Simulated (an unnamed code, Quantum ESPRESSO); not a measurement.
# Work function of Ru(0001), 4 layers, one monolayer of Si on top sites, part 3 of 4

How much energy does it take to lift an electron out of Ru(0001), 4 layers, one monolayer of Si on top sites, and how far do the settings matter?

Quantum ESPRESSO 7.5; plane-wave DFT, PBE, GBRV ultrasoft pseudopotentials; geometry and cross-check by the unnamed code with PAW datasets.

So far. Step 4 (Ground state: open boundaries by the effective …): The run needed 82 iterations to bring the estimated error under 1e-07 Ry; the largest force on any atom, held or free, is 0.40 eV/Å.

**5. Self-consistent run: PW91, GBRV ultrasoft**

The geometry stays; functional or pseudopotentials change.

Level of this step: plane-wave DFT, PW91, GBRV ultrasoft pseudopotentials made under PBE (Quantum ESPRESSO 7.5). input_dft overrides the functional of the files.

The input, gbrv-pw91.in:

```
&control
  prefix = 'gbrv-pw91'
  outdir = './out'
  pseudo_dir = './pseudo'
  calculation = 'scf'
  tprnfor = .true.
/
&system
  ibrav = 0
  nat = 5
  ntyp = 2
  ecutwfc = 40
  ecutrho = 200
  input_dft = 'pw91'
  occupations = 'smearing'
  smearing = 'mv'
  degauss = 0.02
  assume_isolated = 'esm'
  esm_bc = 'bc1'
/
&electrons
  conv_thr = 1e-07
  mixing_beta = 0.4
  electron_maxstep = 120
  mixing_mode = 'local-TF'
/
ATOMIC_SPECIES
  Ru  101.0700  ru_pbe_v1.2.uspp.F.UPF
  Si  28.0850  si_pbe_v1.uspp.F.UPF
CELL_PARAMETERS angstrom
  2.69999999998962 0.00000000000000 0.00000000000000
  1.34999999999481 2.33826859020899 0.00000000000000
  0.00000000000000 0.00000000000000 25.41520000000000
ATOMIC_POSITIONS crystal
  Ru  0.666666666667 0.666666666667 -0.173564443777
  Ru  0.000000000000 0.000000000000 -0.089425818077
  Ru  0.666666666667 0.666666666667 -0.005456348371
  Ru  -0.000000000000 0.000000000000 0.078357558415
  Si  -0.000000000000 0.000000000000 0.173564443777
K_POINTS automatic
  12 12 1 0 0 0
```

The run is started by

```console
> OMP_NUM_THREADS=1 mpirun -n 4 pw.x -nk 4 -in gbrv-pw91.in > gbrv-pw91.out
```

Output:

```text
[banner, memory and clock lines left out]
Program PWSCF v.7.5 starts
[citation notice left out]

[...]
Message from routine setup:
[...]
bravais-lattice index     =            0
     lattice parameter (alat)  =       5.1023  a.u.
     unit-cell volume          =    1082.8001 (a.u.)^3
     number of atoms/cell      =            5
     number of atomic types    =            2
     number of electrons       =        68.00
     number of Kohn-Sham states=           41
     kinetic-energy cutoff     =      40.0000  Ry
     charge density cutoff     =     200.0000  Ry
     scf convergence threshold =      1.0E-07
     mixing beta               =       0.4000
     number of iterations used =            8  local-TF  mixing
     Exchange-correlation= PW91
                           (   1   4   2   2   0   0   0)

     Effective Screening Medium Method
     Boundary Conditions: Vacuum-Slab-Vacuum
     total charge in unit cell        =   0.0000
     grid points for fit at edges     =        4

[...]
PseudoPot. # 1 for Ru read from file:
     ./pseudo/ru_pbe_v1.2.uspp.F.UPF
     Pseudo is Ultrasoft + core correction, Zval = 16.0
     Generated by new atomic code, or converted to UPF format
     Using radial grid of  967 points,  6 beta functions with:
                l(1) =   0
                l(2) =   0
                l(3) =   1
                l(4) =   1
                l(5) =   2
                l(6) =   2
     Q(r) pseudized with  8 coefficients,  rinner =    1.300   1.300   1.300
                                                       1.300   1.300

     PseudoPot. # 2 for Si read from file:
     ./pseudo/si_pbe_v1.uspp.F.UPF
     Pseudo is Ultrasoft + core correction, Zval =  4.0
     Generated by new atomic code, or converted to UPF format
     Using radial grid of  899 points,  6 beta functions with:
                l(1) =   0
                l(2) =   0
                l(3) =   1
                l(4) =   1
                l(5) =   2
                l(6) =   2
     Q(r) pseudized with  8 coefficients,  rinner =    0.900   0.900   0.900
                                                       0.900   0.900

     atomic species   valence    mass     pseudopotential
     Ru               16.00   101.07000     Ru( 1.00)
     Si                4.00    28.08500     Si( 1.00)

      6 Sym. Ops. (no inversion) found

[...]
number of k points=    19  Marzari-Vanderbilt smearing, width (Ry)=  0.0200
[...]
Dense  grid:    51901 G-vectors     FFT dimensions: (  24,  24, 225)

     Smooth grid:    37003 G-vectors     FFT dimensions: (  24,  24, 200)

     Initial potential from superposition of free atoms

     starting charge      63.9993, renormalised to      68.0000

     negative rho (up, down):  3.232E-01 0.000E+00
     Starting wfcs are   56 randomized atomic wfcs

     Self-consistent Calculation

     iteration #  1     ecut=    40.00 Ry     beta= 0.40
     Davidson diagonalization with overlap
     c_bands:  4 eigenvalues not converged
     c_bands:  5 eigenvalues not converged
     c_bands:  5 eigenvalues not converged
     c_bands:  4 eigenvalues not converged
     c_bands:  3 eigenvalues not converged
     ethr =  1.00E-02,  avg # of iterations = 19.2

     negative rho (up, down):  4.452E-01 0.000E+00

     total energy              =    -758.72957538 Ry
     estimated scf accuracy    <     640.61416077 Ry

     iteration #  2     ecut=    40.00 Ry     beta= 0.40
[...]
c_bands:  4 eigenvalues not converged
     c_bands:  5 eigenvalues not converged
     c_bands:  4 eigenvalues not converged
[...]
negative rho (up, down):  4.241E-01 0.000E+00

[...]
total energy              =    -766.26564276 Ry
     estimated scf accuracy    <     285.44291365 Ry

     iteration #  3     ecut=    40.00 Ry     beta= 0.40
[...]
negative rho (up, down):  4.704E-01 0.000E+00

[...]
total energy              =    -792.58898921 Ry
     estimated scf accuracy    <     271.83660278 Ry

     iteration #  4     ecut=    40.00 Ry     beta= 0.40
[...]
negative rho (up, down):  6.411E-01 0.000E+00

[...]
total energy              =    -788.20547299 Ry
     estimated scf accuracy    <     248.72001484 Ry

     iteration #  5     ecut=    40.00 Ry     beta= 0.40
[...]
negative rho (up, down):  4.744E-01 0.000E+00

[...]
total energy              =    -785.55072424 Ry
     estimated scf accuracy    <      96.80064782 Ry

     iteration #  6     ecut=    40.00 Ry     beta= 0.40
[...]
negative rho (up, down):  4.247E-01 0.000E+00

[...]
total energy              =    -785.75343509 Ry
     estimated scf accuracy    <      61.20634340 Ry

[...]
iteration # 57     ecut=    40.00 Ry     beta= 0.40
[...]
negative rho (up, down):  3.164E-01 0.000E+00

[...]
total energy              =    -786.91330421 Ry
     estimated scf accuracy    <       0.00000134 Ry

     iteration # 58     ecut=    40.00 Ry     beta= 0.40
[...]
negative rho (up, down):  3.163E-01 0.000E+00

[...]
total energy              =    -786.91346915 Ry
     estimated scf accuracy    <       0.00000020 Ry

     iteration # 59     ecut=    40.00 Ry     beta= 0.40
[...]
negative rho (up, down):  3.163E-01 0.000E+00

[...]
total energy              =    -786.91348009 Ry
     estimated scf accuracy    <       0.00000035 Ry

     iteration # 60     ecut=    40.00 Ry     beta= 0.40
[...]
negative rho (up, down):  3.163E-01 0.000E+00

[...]
End of self-consistent calculation

          k = 0.0000 0.0000 0.0000 (  4609 PWs)   bands (ev):

   -78.0166 -77.8776 -77.5416 -77.4751 -48.3442 -47.8920 -47.5537 -47.5537
   -47.4388 -47.4388 -47.4129 -47.2728 -47.1080 -47.1080 -47.0250 -47.0250
   -16.2916 -12.2430 -11.0955 -10.7022 -10.3501  -8.8542  -7.5665  -7.5665
    -7.4072  -7.4072  -7.3593  -7.1797  -6.8537  -6.8537  -6.6992  -6.6992
    -5.7811  -5.5941  -5.5941  -4.6191  -4.6191  -3.9608  -3.8540  -3.8539
    -3.5976

          k = 0.0000 0.0962 0.0000 (  4591 PWs)   bands (ev):

   -78.0080 -77.8711 -77.5349 -77.4683 -48.3266 -47.8950 -47.5997 -47.5683
   -47.5136 -47.4498 -47.3818 -47.2814 -47.1548 -47.1195 -47.0734 -47.0367
   -16.1111 -11.9960 -10.8625 -10.4918 -10.1070  -8.7705  -7.7956  -7.6657
    -7.5290  -7.3834  -7.2473  -7.1625  -6.9175  -6.8052  -6.6829  -6.5336
    -6.0872  -5.7085  -5.6593  -4.9720  -4.6805  -4.5115  -3.8614  -3.5358
    -3.5206

[...]
the Fermi energy is    -4.7556 ev

!    total energy              =    -786.91350808 Ry
     estimated scf accuracy    <       0.00000006 Ry
     smearing contrib. (-TS)   =      -0.00009553 Ry
     internal energy E=F+TS    =    -786.91341254 Ry

     The total energy is F=E-TS. E is the sum of the following terms:
     one-electron contribution =   14943.10924285 Ry
     hartree contribution      =   -7490.29290230 Ry
     xc contribution           =    -108.36117424 Ry
     ewald contribution        =   -8131.36857884 Ry

     convergence has been achieved in  60 iterations

     negative rho (up, down):  3.163E-01 0.000E+00

     Forces acting on atoms (cartesian axes, Ry/au):

     atom    1 type  1   force =     0.00000000    0.00000000    0.01432651
     atom    2 type  1   force =     0.00000000    0.00000000   -0.01372077
     atom    3 type  1   force =     0.00000000    0.00000000   -0.00168107
     atom    4 type  1   force =     0.00000000    0.00000000    0.00019297
     atom    5 type  2   force =     0.00000000    0.00000000    0.00019430

     Total force =     0.019910     Total SCF correction =     0.002947
     SCF correction compared to forces is large: reduce conv_thr to get better values

[...]
```

Hardware: 4 MPI ranks of Arm Neoverse V2, shared host.

Read from the output:

```
free energy                                                    : -10706.5037 eV
Fermi energy                                                   : -4.756 eV
vacuum line at the lower end of the cell, over the Fermi level : 5.159 eV
vacuum line at the upper end of the cell, over the Fermi level : 4.352 eV
```

The potential energy, planar mean oscillates, so the rows of the table below give means over windows of 2.15 Å about each position, cut where the curve ends. Its maxima inside the range that stand out by 2 % of the span (Å: eV): -3.4: -1.83, -1.2: -2.09, 0.9: -2.05, 3.3: 0.769. Its minima: -4.4: -48.7, -2.3: -49.1, -0.1: -49.0, 2.0: -48.5, 4.4: -17.5.

Electrostatic potential energy of an electron; zero at the Fermi level. Table of potential energy, planar mean by z; means over each step:

z (Å), potential energy, planar mean (eV) and a bar from the least value:
```
   -11.58        5.2 ##############################
    -9.43        5.2 ##############################
    -7.28        5.0 ##############################
    -5.12      -15.3 ######
    -2.97      -20.2 
    -0.82      -20.3 
     1.33      -20.2 
     3.48       -7.7 ###############
     5.63       -1.2 ######################
     7.78        4.3 #############################
     9.93        4.4 #############################
    12.08        4.4 #############################
```

The upper face goes from 4.331 eV (PBE, GBRV) to 4.352 eV, a change of +0.020 eV.

**6. SCF with pw.x: vdW-DF-cx, GBRV ultrasoft**

Level of this step: plane-wave DFT, vdW-DF-cx, GBRV ultrasoft pseudopotentials made under PBE (Quantum ESPRESSO 7.5). input_dft overrides the functional of the files.

gbrv-vdw-df-cx.in, as its differences from the input of step 5:

```diff
@@ -1,3 +1,3 @@
 &control
-  prefix = 'gbrv-pw91'
+  prefix = 'gbrv-vdw-df-cx'
   outdir = './out'
@@ -13,3 +13,3 @@
   ecutrho = 200
-  input_dft = 'pw91'
+  input_dft = 'vdw-df-cx'
   occupations = 'smearing'
```

The run is started by

```console
> OMP_NUM_THREADS=1 mpirun -n 4 pw.x -nk 4 -in gbrv-vdw-df-cx.in > gbrv-vdw-df-cx.out
```

Output:

```text
[banner, memory and clock lines left out]
Program PWSCF v.7.5 starts
[citation notice left out]

[...]
Message from routine setup:
[...]
bravais-lattice index     =            0
     lattice parameter (alat)  =       5.1023  a.u.
     unit-cell volume          =    1082.8001 (a.u.)^3
     number of atoms/cell      =            5
     number of atomic types    =            2
     number of electrons       =        68.00
     number of Kohn-Sham states=           41
     kinetic-energy cutoff     =      40.0000  Ry
     charge density cutoff     =     200.0000  Ry
     scf convergence threshold =      1.0E-07
     mixing beta               =       0.4000
     number of iterations used =            8  local-TF  mixing
     Exchange-correlation= VDW-DF-CX
                           (   1   4  27   0   1   0   0)

     Effective Screening Medium Method
     Boundary Conditions: Vacuum-Slab-Vacuum
     total charge in unit cell        =   0.0000
     grid points for fit at edges     =        4

[...]
PseudoPot. # 1 for Ru read from file:
     ./pseudo/ru_pbe_v1.2.uspp.F.UPF
     Pseudo is Ultrasoft + core correction, Zval = 16.0
     Generated by new atomic code, or converted to UPF format
     Using radial grid of  967 points,  6 beta functions with:
                l(1) =   0
                l(2) =   0
                l(3) =   1
                l(4) =   1
                l(5) =   2
                l(6) =   2
     Q(r) pseudized with  8 coefficients,  rinner =    1.300   1.300   1.300
                                                       1.300   1.300

     PseudoPot. # 2 for Si read from file:
     ./pseudo/si_pbe_v1.uspp.F.UPF
     Pseudo is Ultrasoft + core correction, Zval =  4.0
     Generated by new atomic code, or converted to UPF format
     Using radial grid of  899 points,  6 beta functions with:
                l(1) =   0
                l(2) =   0
                l(3) =   1
                l(4) =   1
                l(5) =   2
                l(6) =   2
     Q(r) pseudized with  8 coefficients,  rinner =    0.900   0.900   0.900
                                                       0.900   0.900

     atomic species   valence    mass     pseudopotential
     Ru               16.00   101.07000     Ru( 1.00)
     Si                4.00    28.08500     Si( 1.00)

      6 Sym. Ops. (no inversion) found

[...]
number of k points=    19  Marzari-Vanderbilt smearing, width (Ry)=  0.0200
[...]
Dense  grid:    51901 G-vectors     FFT dimensions: (  24,  24, 225)

     Smooth grid:    37003 G-vectors     FFT dimensions: (  24,  24, 200)

     Initial potential from superposition of free atoms

     starting charge      63.9993, renormalised to      68.0000

     negative rho (up, down):  3.232E-01 0.000E+00

     %%%%%%%%%%%%%%%%%%%%%%%%%%%%%%%%%%%%%%%%%%%%%%%%%%%%%%%%%%%%%%%%%%%%%%%%
     %                                                                      %
     % You are using vdW-DF, which was implemented by the Thonhauser group. %
     % possible and the two reviews that describe the various versions:     %
     %                                                                      %
     %                                                                      %
     % If you are calculating stress with vdW-DF, please also cite:         %
     %                                                                      %
     %                                                                      %
     %%%%%%%%%%%%%%%%%%%%%%%%%%%%%%%%%%%%%%%%%%%%%%%%%%%%%%%%%%%%%%%%%%%%%%%%

     %%%%%%%%%%%%%%%%%%%%%%%%%%%%%%%%%%%%%%%%%%%%%%%%%%%%%%%%%%%%%%%%%%%%%%%%
     %                                                                      %
     %  vdW-DF NEWS:                                                        %
     %                                                                      %
     %  * vdW-DF3 is now available. DOI: 10.1021/acs.jctc.0c00471           %
     %    use with input_dft = 'vdW-DF3-opt1' or 'vdW-DF3-opt2'             %
     %                                                                      %
     %  * Unscreened and range-separated hybrid vdW-DF-cx functionals       %
     %    DOI: 10.1063/1.4986522 and 10.1088/1361-648X/ac2ad2               %
     %    use with input_dft = 'vdW-DF-cx0'    and 'vdW-DF-ahcx'            %
     %  * Unscreened and range-separated hybrid vdW-DF2-b86r functionals    %
     %    DOI: 10.1063/1.4986522 and DOI: 10.1103/PhysRevX.12.041003        %
     %    use with input_dft = 'vdW-DF2-br0' and 'vdW-DF2-ahbr'             %
     %                                                                      %
     %%%%%%%%%%%%%%%%%%%%%%%%%%%%%%%%%%%%%%%%%%%%%%%%%%%%%%%%%%%%%%%%%%%%%%%%

     Starting wfcs are   56 randomized atomic wfcs

     Self-consistent Calculation

     iteration #  1     ecut=    40.00 Ry     beta= 0.40
     Davidson diagonalization with overlap
     c_bands:  5 eigenvalues not converged
     c_bands:  5 eigenvalues not converged
     c_bands:  3 eigenvalues not converged
     c_bands:  5 eigenvalues not converged
     ethr =  1.00E-02,  avg # of iterations = 19.9

     negative rho (up, down):  4.775E-01 0.000E+00

     total energy              =    -749.22720523 Ry
     estimated scf accuracy    <     665.62981442 Ry

     iteration #  2     ecut=    40.00 Ry     beta= 0.40
[...]
c_bands:  4 eigenvalues not converged
[...]
negative rho (up, down):  4.587E-01 0.000E+00

[...]
total energy              =    -737.59563302 Ry
     estimated scf accuracy    <     663.55814852 Ry

     iteration #  3     ecut=    40.00 Ry     beta= 0.40
[...]
negative rho (up, down):  5.247E-01 0.000E+00

[...]
total energy              =    -797.25744786 Ry
     estimated scf accuracy    <     396.11492986 Ry

     iteration #  4     ecut=    40.00 Ry     beta= 0.40
[...]
negative rho (up, down):  9.094E-01 0.000E+00

[...]
total energy              =    -792.45406192 Ry
     estimated scf accuracy    <     388.52663627 Ry

     iteration #  5     ecut=    40.00 Ry     beta= 0.40
[...]
negative rho (up, down):  6.136E-01 0.000E+00

[...]
total energy              =    -785.57749941 Ry
     estimated scf accuracy    <     196.31373126 Ry

     iteration #  6     ecut=    40.00 Ry     beta= 0.40
[...]
negative rho (up, down):  9.861E-01 0.000E+00

[...]
total energy              =    -777.07762370 Ry
     estimated scf accuracy    <     348.23595130 Ry

[...]
iteration # 60     ecut=    40.00 Ry     beta= 0.40
[...]
negative rho (up, down):  3.146E-01 0.000E+00

[...]
total energy              =    -786.29757237 Ry
     estimated scf accuracy    <       0.00000245 Ry

     iteration # 61     ecut=    40.00 Ry     beta= 0.40
[...]
negative rho (up, down):  3.147E-01 0.000E+00

[...]
total energy              =    -786.29735981 Ry
     estimated scf accuracy    <       0.00000106 Ry

     iteration # 62     ecut=    40.00 Ry     beta= 0.40
[...]
negative rho (up, down):  3.147E-01 0.000E+00

[...]
total energy              =    -786.29741324 Ry
     estimated scf accuracy    <       0.00000122 Ry

     iteration # 63     ecut=    40.00 Ry     beta= 0.40
[...]
negative rho (up, down):  3.147E-01 0.000E+00

[...]
End of self-consistent calculation

          k = 0.0000 0.0000 0.0000 (  4609 PWs)   bands (ev):

   -78.0353 -77.8962 -77.5618 -77.4983 -48.3885 -47.9339 -47.5887 -47.5887
   -47.4736 -47.4736 -47.4532 -47.3103 -47.1438 -47.1438 -47.0644 -47.0644
   -16.4034 -12.4118 -11.2550 -10.8532 -10.4983  -8.9797  -7.6953  -7.6953
    -7.5348  -7.5348  -7.4868  -7.3128  -6.9792  -6.9792  -6.8229  -6.8229
    -5.9210  -5.7115  -5.7115  -4.7310  -4.7310  -4.1090  -3.9613  -3.9612
    -3.7035

          k = 0.0000 0.0962 0.0000 (  4591 PWs)   bands (ev):

   -78.0266 -77.8896 -77.5551 -77.4914 -48.3706 -47.9368 -47.6354 -47.6034
   -47.5503 -47.4846 -47.4203 -47.3192 -47.1911 -47.1554 -47.1131 -47.0761
   -16.2228 -12.1642 -11.0210 -10.6418 -10.2545  -8.8966  -7.9258  -7.7961
    -7.6593  -7.5113  -7.3742  -7.2914  -7.0438  -6.9310  -6.8076  -6.6566
    -6.2190  -5.8294  -5.7775  -5.0953  -4.7930  -4.6282  -3.9687  -3.6411
    -3.6405

[...]
the Fermi energy is    -4.8706 ev

!    total energy              =    -786.29741995 Ry
     estimated scf accuracy    <       0.00000007 Ry
     smearing contrib. (-TS)   =      -0.00009052 Ry
     internal energy E=F+TS    =    -786.29732944 Ry

     The total energy is F=E-TS. E is the sum of the following terms:
     one-electron contribution =   14943.81704130 Ry
     hartree contribution      =   -7491.11544825 Ry
     xc contribution           =    -107.63034364 Ry
     ewald contribution        =   -8131.36857884 Ry

     convergence has been achieved in  63 iterations

     negative rho (up, down):  3.147E-01 0.000E+00

     Forces acting on atoms (cartesian axes, Ry/au):

     atom    1 type  1   force =     0.00000000    0.00000000    0.02920147
     atom    2 type  1   force =    -0.00000000   -0.00000000   -0.01390418
     atom    3 type  1   force =     0.00000000    0.00000000   -0.00076568
     atom    4 type  1   force =     0.00000000    0.00000000   -0.00943978
     atom    5 type  2   force =     0.00000000    0.00000000   -0.00517054

     Total force =     0.034095     Total SCF correction =     0.002990

[...]
```

Hardware: 4 MPI ranks.

Numbers from this step:

* free energy: -10698.1214 eV
* Fermi energy: -4.871 eV
* vacuum line at the lower end of the cell, over the Fermi level: 5.306 eV
* vacuum line at the upper end of the cell, over the Fermi level: 4.436 eV

The potential energy, planar mean oscillates, so the rows of the table below give means over windows of 2.15 Å about each position, cut where the curve ends. Its maxima inside the range that stand out by 2 % of the span (Å: eV): -3.4: -1.71, -1.2: -1.97, 0.9: -1.93, 3.2: 0.848. Its minima: -4.4: -48.7, -2.3: -49.1, -0.1: -49.0, 2.0: -48.5, 4.4: -17.6.

Electrostatic potential energy of an electron; zero at the Fermi level. Potential energy, planar mean against z; means over each step:

z (Å), potential energy, planar mean (eV) and a bar from the least value:
```
   -11.58        5.3 ##############################
    -9.43        5.3 ##############################
    -7.28        5.2 ##############################
    -5.12      -15.3 ######
    -2.97      -20.1 
    -0.82      -20.3 
     1.33      -20.1 
     3.48       -7.7 ###############
     5.63       -1.2 ######################
     7.78        4.4 #############################
     9.93        4.4 #############################
    12.08        4.4 #############################
```

The upper face goes from 4.331 eV (PBE, GBRV) to 4.436 eV, a change of +0.104 eV.

[end of part 3 of 4]

[Logs are printed without paths, hosts, clocks, repeated set-up lines and the standing remarks that a program may print on its own settings, such as how far it seeks lower states.]

[Hosts, paths, dates, database ids (printed as entryN), source tags and the programs' standing remarks are cut or masked in the printed files.]

[Maps of the electrostatic potential energy from the unnamed code leave out the sawtooth potential of an applied field or a dipole correction, so their vacuum need not be flat; planar profiles and work functions include it.]
